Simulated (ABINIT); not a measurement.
# A GW run on GaN (P6_3mc) in ABINIT, with inputs changed

What do changed inputs do to GW on GaN (P6_3mc)?

Main program and level: ABINIT 10.8.3; PBE and many-body steps on it, plane waves.

The database entry behind the starting cell has ideal inner coordinates that were not refined, so it need not match the best structure at ambient conditions.

## 1. Set-up

Symmetry: P6_3mc, No. 186, hexagonal system. Conventional cell: a = 3.190 Å, b = 3.190 Å, c = 5.189 Å, α = 90.00°, β = 90.00°, γ = 120.00°. Nearest to Ga lie 4 N at 1.95 Å. N has 4 Ga at 1.95 Å nearest. Farther neighbours and most contacts between anions are not listed.

The cell and positions come from the Crystallography Open Database and are kept as given unless a step says otherwise.

## 2. Screening, 3×3×2 mesh, 54 bands, screening to 108.8 eV

This step: ABINIT 10.8.3; RPA screening on PBE, plane waves, norm-conserving pseudopotentials.

The RPA dielectric matrix is built and inverted for each q.

run.abi

```
acell 3*1.0 Angstrom
rprim 
  3.190000000016 -0.000000000004 0.000000000000
  -1.595000000005 2.762621038088 0.000000000000
  0.000000000000 0.000000000000 5.189000000000
ntypat 2
znucl 31 7
natom 4
typat 1 1 2 2
xred 
  0.666666666667 0.333333333333 0.000000000000
  0.333333333333 0.666666666667 0.500000000000
  0.666666666667 0.333333333333 0.375000000000
  0.333333333333 0.666666666667 0.875000000000
pp_dirpath "pseudos"
pseudos "Ga.upf, N.upf"
ecut 45
ngkpt 3 3 2
nshiftk 1
shiftk 0 0 0
kptopt 1
chksymbreak 0
istwfk *1
occopt 1
irdwfk 1
optdriver 3
nband 54
ecuteps 4
inclvkb 2
awtr 1
symchi 1
indata_prefix "in"
outdata_prefix "out"
tmpdata_prefix "tmp"
```

Run with:

```bash
OMP_NUM_THREADS=1 mpirun -n 4 abinit run.abi > log
```

Log:

```text
.Version 10.8.3 of ABINIT. v10.8.2 released Aug 2026.

 Symmetries : space group P6_3 m c (#186); Bravais hP (primitive hexag.)
[... echo of the input left out ...]
== DATASET  1 ==================================================================
-   mpi_nproc: 4, omp_nthreads: 1 (-1 if OMP is not activated)

--- !DatasetInfo
iteration_state: {dtset: 1, }
dimensions: {natom: 4, nkpt: 6, mband: 54, nsppol: 1, nspinor: 1, nspden: 1, mpw: 4506, }
cutoff_energies: {ecut:  45.0, pawecutdg:  -1.0, }
electrons: {nelect:   5.20000000E+01, charge:   0.00000000E+00, occopt:   1.00000000E+00, tsmear:   1.00000000E-02, }

 SCREENING: Calculation of the susceptibility and dielectric matrices

 Based on a program developped by R.W. Godby, V. Olevano, G. Onida, and L. Reining.
 Incorporated in ABINIT by V. Olevano, G.-M. Rignanese, and M. Torrent.
.Using double precision arithmetic ; gwpc =  8

[... cell and pseudopotentials left out ...]
--------------------------------------------------------------------------------

 ==== K-mesh for the wavefunctions ====
 Number of points in the irreducible wedge :     6
[... list of points left out ...]
 Together with 12 symmetry operations and time-reversal symmetry
 yields    18 points in the full Brillouin Zone.

 ==== Q-mesh for the screening function ====
 Number of points in the irreducible wedge :     6
[... list of points left out ...]
 Together with 12 symmetry operations and time-reversal symmetry
 yields    18 points in the full Brillouin Zone.

 setmesh: FFT mesh size selected  =    24x   24x   40
          total number of points  =        23040

 vcoul_init : cutoff-mode = AUXILIARY_FUNCTION
 q-points for optical limit:   1
     1)      0.000010    0.000020    0.000030

- screening: taking advantage of time-reversal symmetry
- Maximum band index for partially occupied states nbvw = 26
- Remaining bands to be divided among processors   nbcw = 28
- Number of bands treated by each node ~7

 Number of electrons calculated from density =   52.0000; Expected =   52.0000
 average of density, n =  0.168504
 r_s =    1.1231
 omega_plasma =   39.5969 [eV]

 calculating chi0 at frequencies [eV] :
  1    0.000000E+00    0.000000E+00
  2    0.000000E+00    3.959690E+01

--------------------------------------------------------------------------------
  q-point number  1        q = ( 0.000000, 0.000000, 0.000000) [r.l.u.]
--------------------------------------------------------------------------------
[... chi0 elements left out ...]
 For q-point:  0.000010 0.000020 0.000030
  dielectric constant =   9.8732
  dielectric constant without local fields =  10.5746

  Average fulfillment of the sum rule on Im[epsilon] for q-point    1 :     20.73  [%]
[... wings left out ...]
  q-point number  2        q = ( 0.333333, 0.000000, 0.000000) [r.l.u.]
--------------------------------------------------------------------------------
[... chi0 elements left out ...]
  Average fulfillment of the sum rule on Im[epsilon] for q-point    2 :     24.82  [%]

 [... 4 further q-points ...]
```

It took 12 s on 4 MPI ranks of Intel Xeon 6975P-C (Granite Rapids), shared host; peak memory 0.66 GiB.

This step gave:

| Property | Result |
| --- | --- |
| ε∞ with local fields, on this mesh, along the program's q direction | 9.873 |
| the same without local fields | 10.57 |
| plasma frequency | 39.60 eV |
| plane waves in the screening matrix | 111 |

Local fields lower ε∞ by 7 %. On a Γ-centred mesh this coarse the value itself is usually too large, while a short band sum pulls it down.

## 3. Base

The self-energy is evaluated for the states that the input lists, and the levels follow from it, in one-shot runs by the linearised quasiparticle equation.

This step: G0W0 on PBE, plane waves, norm-conserving pseudopotentials.

run.abi: that of step 2 with these lines changed.

```diff
@@ -25,8 +25,15 @@
 irdwfk 1
-optdriver 3
+optdriver 4
 nband 54
+gwcalctyp 0
+ecutsigx 45
+symsigma 1
+nkptgw 1
+kptgw 
+  0.0000000000 0.0000000000 0.0000000000
+bdgw 
+  25 28
 ecuteps 4
-inclvkb 2
-awtr 1
-symchi 1
+irdscr 1
+ppmodel 1
 indata_prefix "in"
```

Log:

```text
.Version 10.8.3 of ABINIT. v10.8.2 released Aug 2026.

 Symmetries : space group P6_3 m c (#186); Bravais hP (primitive hexag.)
[... echo of the input left out ...]
== DATASET  1 ==================================================================
-   mpi_nproc: 4, omp_nthreads: 1 (-1 if OMP is not activated)

--- !DatasetInfo
iteration_state: {dtset: 1, }
dimensions: {natom: 4, nkpt: 6, mband: 54, nsppol: 1, nspinor: 1, nspden: 1, mpw: 4506, }
cutoff_energies: {ecut:  45.0, pawecutdg:  -1.0, }
electrons: {nelect:   5.20000000E+01, charge:   0.00000000E+00, occopt:   1.00000000E+00, tsmear:   1.00000000E-02, }

 SIGMA: Calculation of the GW corrections

 Based on a program developped by R.W. Godby, V. Olevano, G. Onida, and L. Reining.
 Incorporated in ABINIT by V. Olevano, G.-M. Rignanese, and M. Torrent.
.Using double precision arithmetic ; gwpc =  8

[... cell and pseudopotentials left out ...]
--------------------------------------------------------------------------------

 ==== K-mesh for the wavefunctions ====
 Number of points in the irreducible wedge :     6
[... list of points left out ...]
 Together with 12 symmetry operations and time-reversal symmetry
 yields    18 points in the full Brillouin Zone.

 ==== Q-mesh for screening function ====
 Number of points in the irreducible wedge :     6
[... list of points left out ...]
 Together with 12 symmetry operations and time-reversal symmetry
 yields    18 points in the full Brillouin Zone.

 vcoul_init : cutoff-mode = AUXILIARY_FUNCTION
 q-points for optical limit:   1
     1)      0.000010    0.000020    0.000030
 setmesh: FFT mesh size selected  =    32x   32x   60
          total number of points  =        61440

 Number of electrons calculated from density =   52.0000; Expected =   52.0000
 average of density, n =  0.168504
 r_s =    1.1231
 omega_plasma =   39.5969 [eV]

 === KS Band Gaps ===
  >>>> For spin  1
   Minimum direct gap =   1.9190 [eV], located at k-point      :   0.0000  0.0000  0.0000
   Fundamental gap    =   1.9190 [eV], Top of valence bands at :   0.0000  0.0000  0.0000
                                       Bottom of conduction at :   0.0000  0.0000  0.0000
 SIGMA fundamental parameters:
 PLASMON POLE MODEL  1
 number of plane-waves for SigmaX                 4427
 number of plane-waves for SigmaC and W            111
 number of plane-waves for wavefunctions          4427
 number of bands                                    54
 number of independent spin polarizations            1
 number of spinorial components                      1
 number of k-points in IBZ                           6
 number of q-points in IBZ                           6
 number of symmetry operations                      12
 number of k-points in BZ                           18
 number of q-points in BZ                           18
 number of frequencies for dSigma/dE                 9
 frequency step for dSigma/dE [eV]                0.25
 number of omega for Sigma on real axis              0
 max omega for Sigma on real axis  [eV]           0.00
 zcut for avoiding poles [eV]                     0.10

 EPSILON^-1 parameters (SCR file):
 dimension of the eps^-1 matrix on file            111
 dimension of the eps^-1 matrix used               111
 number of plane-waves for wavefunctions          4427
 number of bands                                    54
 number of q-points in IBZ                           6
 number of frequencies                               2
 number of real frequencies                          1
 number of imag frequencies                          1

 matrix elements of self-energy operator (all in [eV])

 Perturbative Calculation

--- !SelfEnergy_ee
iteration_state: {dtset: 1, }
kpoint     : [   0.000,    0.000,    0.000, ]
spin       : 1
KS_gap     :    1.919
QP_gap     :    2.631
Delta_QP_KS:    0.712
data: !SigmaeeData |
     Band     E0 <VxcDFT>   SigX SigC(E0)      Z dSigC/dE  Sig(E)    E-E0       E
       25   6.903 -19.100 -22.606   3.963   0.795  -0.257 -18.736   0.363   7.266
       26   6.903 -19.100 -22.606   3.963   0.795  -0.257 -18.736   0.363   7.266
       27   8.822 -14.182  -9.590  -3.281   0.820  -0.219 -13.107   1.075   9.897
       28  11.172 -13.937  -8.620  -3.752   0.829  -0.206 -12.640   1.298  12.470

== END DATASET(S) ==============================================================
================================================================================

 -outvars: echo values of variables after computation  --------
           etotal      0.0000000000E+00
            nband          54
             nkpt           6
          spgroup         186
 [... the other variables as echoed above ...]

 Calculation completed.
```

The job ended after 3.5 s (4 MPI ranks; peak memory 0.58 GiB).

This step gave:

* G0W0 gap on the points computed: 2.631 eV
* starting gap on the mesh: 1.919 eV
* k of the valence top: 0, 0, 0
* k of the conduction bottom: 0, 0, 0
* Z at the valence top: 0.795
* Z at the conduction bottom: 0.82
* least direct G0W0 gap on the computed points: 2.631 eV

The gap on the mesh goes from 1.92 eV to 2.63 eV, a correction of +0.71 eV.

## 4. Scissors in G

run.abi: that of step 3 with these lines changed.

```diff
@@ -38,2 +38,3 @@
 ppmodel 1
+mbpt_sciss 1.0 eV
 indata_prefix "in"
```

Log:

```text
.Version 10.8.3 of ABINIT. v10.8.2 released Aug 2026.

 Symmetries : space group P6_3 m c (#186); Bravais hP (primitive hexag.)
[... echo of the input left out ...]
== DATASET  1 ==================================================================
-   mpi_nproc: 4, omp_nthreads: 1 (-1 if OMP is not activated)

--- !DatasetInfo
iteration_state: {dtset: 1, }
dimensions: {natom: 4, nkpt: 6, mband: 54, nsppol: 1, nspinor: 1, nspden: 1, mpw: 4506, }
cutoff_energies: {ecut:  45.0, pawecutdg:  -1.0, }
electrons: {nelect:   5.20000000E+01, charge:   0.00000000E+00, occopt:   1.00000000E+00, tsmear:   1.00000000E-02, }

 SIGMA: Calculation of the GW corrections

 Based on a program developped by R.W. Godby, V. Olevano, G. Onida, and L. Reining.
 Incorporated in ABINIT by V. Olevano, G.-M. Rignanese, and M. Torrent.
.Using double precision arithmetic ; gwpc =  8

[... cell and pseudopotentials left out ...]
--------------------------------------------------------------------------------

 ==== K-mesh for the wavefunctions ====
 Number of points in the irreducible wedge :     6
[... list of points left out ...]
 Together with 12 symmetry operations and time-reversal symmetry
 yields    18 points in the full Brillouin Zone.

 ==== Q-mesh for screening function ====
 Number of points in the irreducible wedge :     6
[... list of points left out ...]
 Together with 12 symmetry operations and time-reversal symmetry
 yields    18 points in the full Brillouin Zone.

 vcoul_init : cutoff-mode = AUXILIARY_FUNCTION
 q-points for optical limit:   1
     1)      0.000010    0.000020    0.000030
 setmesh: FFT mesh size selected  =    32x   32x   60
          total number of points  =        61440

 Number of electrons calculated from density =   52.0000; Expected =   52.0000
[...]
number of q-points in IBZ                           6
 number of symmetry operations                      12
 number of k-points in BZ                           18
 number of q-points in BZ                           18
 number of frequencies for dSigma/dE                 9
 frequency step for dSigma/dE [eV]                0.25
 number of omega for Sigma on real axis              0
 max omega for Sigma on real axis  [eV]           0.00
 zcut for avoiding poles [eV]                     0.10
 scissor energy [eV]                              1.00

 EPSILON^-1 parameters (SCR file):
 dimension of the eps^-1 matrix on file            111
 dimension of the eps^-1 matrix used               111
 number of plane-waves for wavefunctions          4427
 number of bands                                    54
 number of q-points in IBZ                           6
 number of frequencies                               2
 number of real frequencies                          1
 number of imag frequencies                          1

 matrix elements of self-energy operator (all in [eV])

 Perturbative Calculation

--- !SelfEnergy_ee
iteration_state: {dtset: 1, }
kpoint     : [   0.000,    0.000,    0.000, ]
spin       : 1
KS_gap     :    1.919
QP_gap     :    2.740
Delta_QP_KS:    0.821
data: !SigmaeeData |
     Band     E0 <VxcDFT>   SigX SigC(E0)      Z dSigC/dE  Sig(E)    E-E0       E
       25   6.903 -19.100 -22.606   4.007   0.797  -0.255 -18.701   0.399   7.301
       26   6.903 -19.100 -22.606   4.007   0.797  -0.255 -18.701   0.399   7.301
       27   8.822 -14.182  -9.590  -3.324   0.822  -0.217 -12.962   1.220  10.041
       28  11.172 -13.937  -8.620  -3.781   0.830  -0.205 -12.492   1.446  12.618

== END DATASET(S) ==============================================================
================================================================================

 -outvars: echo values of variables after computation  --------
           etotal      0.0000000000E+00
            nband          54
             nkpt           6
          spgroup         186
 [... the other variables as echoed above ...]

 Calculation completed.
```

Run time: 3.4 s. Hardware: 4 MPI ranks; peak memory 0.58 GiB; 12 s of CPU time.

This step gave:

```yaml
g0w0_gap_on_the_points_computed: 2.74 eV
starting_gap_on_the_mesh: 1.919 eV
k_of_the_valence_top: 0, 0, 0
k_of_the_conduction_bottom: 0, 0, 0
z_at_the_valence_top: 0.797
z_at_the_conduction_bottom: 0.822
least_direct_g0w0_gap_on_the_computed_points: 2.74 eV
```

## 5. No symmetry in the self-energy

run.abi: that of step 4 with these lines changed.

```diff
@@ -29,3 +29,3 @@
 ecutsigx 45
-symsigma 1
+symsigma 0
 nkptgw 1
@@ -38,3 +38,2 @@
 ppmodel 1
-mbpt_sciss 1.0 eV
 indata_prefix "in"
```

Log:

```text
.Version 10.8.3 of ABINIT. v10.8.2 released Aug 2026.

 Symmetries : space group P6_3 m c (#186); Bravais hP (primitive hexag.)
[... echo of the input left out ...]
== DATASET  1 ==================================================================
-   mpi_nproc: 4, omp_nthreads: 1 (-1 if OMP is not activated)

--- !DatasetInfo
iteration_state: {dtset: 1, }
dimensions: {natom: 4, nkpt: 6, mband: 54, nsppol: 1, nspinor: 1, nspden: 1, mpw: 4506, }
cutoff_energies: {ecut:  45.0, pawecutdg:  -1.0, }
[...]
26   6.903 -19.100 -22.606   3.964   0.795  -0.257 -18.736   0.364   7.266
       27   8.822 -14.182  -9.590  -3.281   0.820  -0.219 -13.107   1.075   9.897
       28  11.172 -13.937  -8.620  -3.752   0.829  -0.206 -12.640   1.298  12.470

== END DATASET(S) ==============================================================
================================================================================

 -outvars: echo values of variables after computation  --------
           etotal      0.0000000000E+00
            nband          54
             nkpt           6
          spgroup         186
 [... the other variables as echoed above ...]

 Calculation completed.
```

It took 4.1 s on 4 MPI ranks; peak memory 0.58 GiB.

Numbers from this step:

```yaml
g0w0_gap_on_the_points_computed: 2.631 eV
starting_gap_on_the_mesh: 1.919 eV
k_of_the_valence_top: 0, 0, 0
k_of_the_conduction_bottom: 0, 0, 0
least_direct_g0w0_gap_on_the_computed_points: 2.631 eV
```

Against G0W0 in ABINIT (3×3×2 mesh, 54 bands, screening to 108.8 eV, Godby-Needs plasmon pole), the gap moves by +0.000 eV.

## 6. Broadening of the poles

run.abi: that of step 5 with these lines changed.

```diff
@@ -29,3 +29,3 @@
 ecutsigx 45
-symsigma 0
+symsigma 1
 nkptgw 1
@@ -38,2 +38,3 @@
 ppmodel 1
+zcut 0.01 eV
 indata_prefix "in"
```

Log:

```text
.Version 10.8.3 of ABINIT. v10.8.2 released Aug 2026.

 Symmetries : space group P6_3 m c (#186); Bravais hP (primitive hexag.)
[... echo of the input left out ...]
== DATASET  1 ==================================================================
-   mpi_nproc: 4, omp_nthreads: 1 (-1 if OMP is not activated)

--- !DatasetInfo
iteration_state: {dtset: 1, }
dimensions: {natom: 4, nkpt: 6, mband: 54, nsppol: 1, nspinor: 1, nspden: 1, mpw: 4506, }
cutoff_energies: {ecut:  45.0, pawecutdg:  -1.0, }
[...]
26   6.903 -19.100 -22.606   3.963   0.795  -0.257 -18.736   0.363   7.266
       27   8.822 -14.182  -9.590  -3.281   0.820  -0.219 -13.107   1.075   9.897
       28  11.172 -13.937  -8.620  -3.752   0.829  -0.206 -12.640   1.298  12.470

== END DATASET(S) ==============================================================
================================================================================

 -outvars: echo values of variables after computation  --------
           etotal      0.0000000000E+00
            nband          54
             nkpt           6
          spgroup         186
 [... the other variables as echoed above ...]

 Calculation completed.
```

Run time: 3.5 s. Hardware: 4 MPI ranks; peak memory 0.58 GiB; 13 s of CPU time.

This step gave:

* G0W0 gap on the points computed: 2.631 eV
* starting gap on the mesh: 1.919 eV
* k of the valence top: 0, 0, 0
* k of the conduction bottom: 0, 0, 0
* least direct G0W0 gap on the computed points: 2.631 eV

Against G0W0 in ABINIT (3×3×2 mesh, 54 bands, screening to 108.8 eV, Godby-Needs plasmon pole), the gap moves by +0.000 eV.

(Continued in part 2 of 2.)

[Paths, hosts, dates, memory and timing lines, banners, echoed tables and standing remarks are left out of the program output.]

[Logs are printed without paths, hosts, clocks, repeated set-up lines and the standing remarks that a program may print on its own settings, such as how far it seeks lower states.]

[Runs of the session that timed out or met a known fault of the program may be left out.]

[Hosts, paths, dates, database ids (printed as entryN), source tags and the programs' standing remarks are cut or masked in the printed files.]

[G0W0 gaps are taken among the corrected bands and points alone; a level outside them can change the order at an edge.]

[Where the unnamed code stands beside ABINIT at settings called matched, ABINIT's density can come from a denser mesh and the files from another edition; pairs whose starting gaps differed by over 0.03 eV were left out, so agreement reads better than it is.]
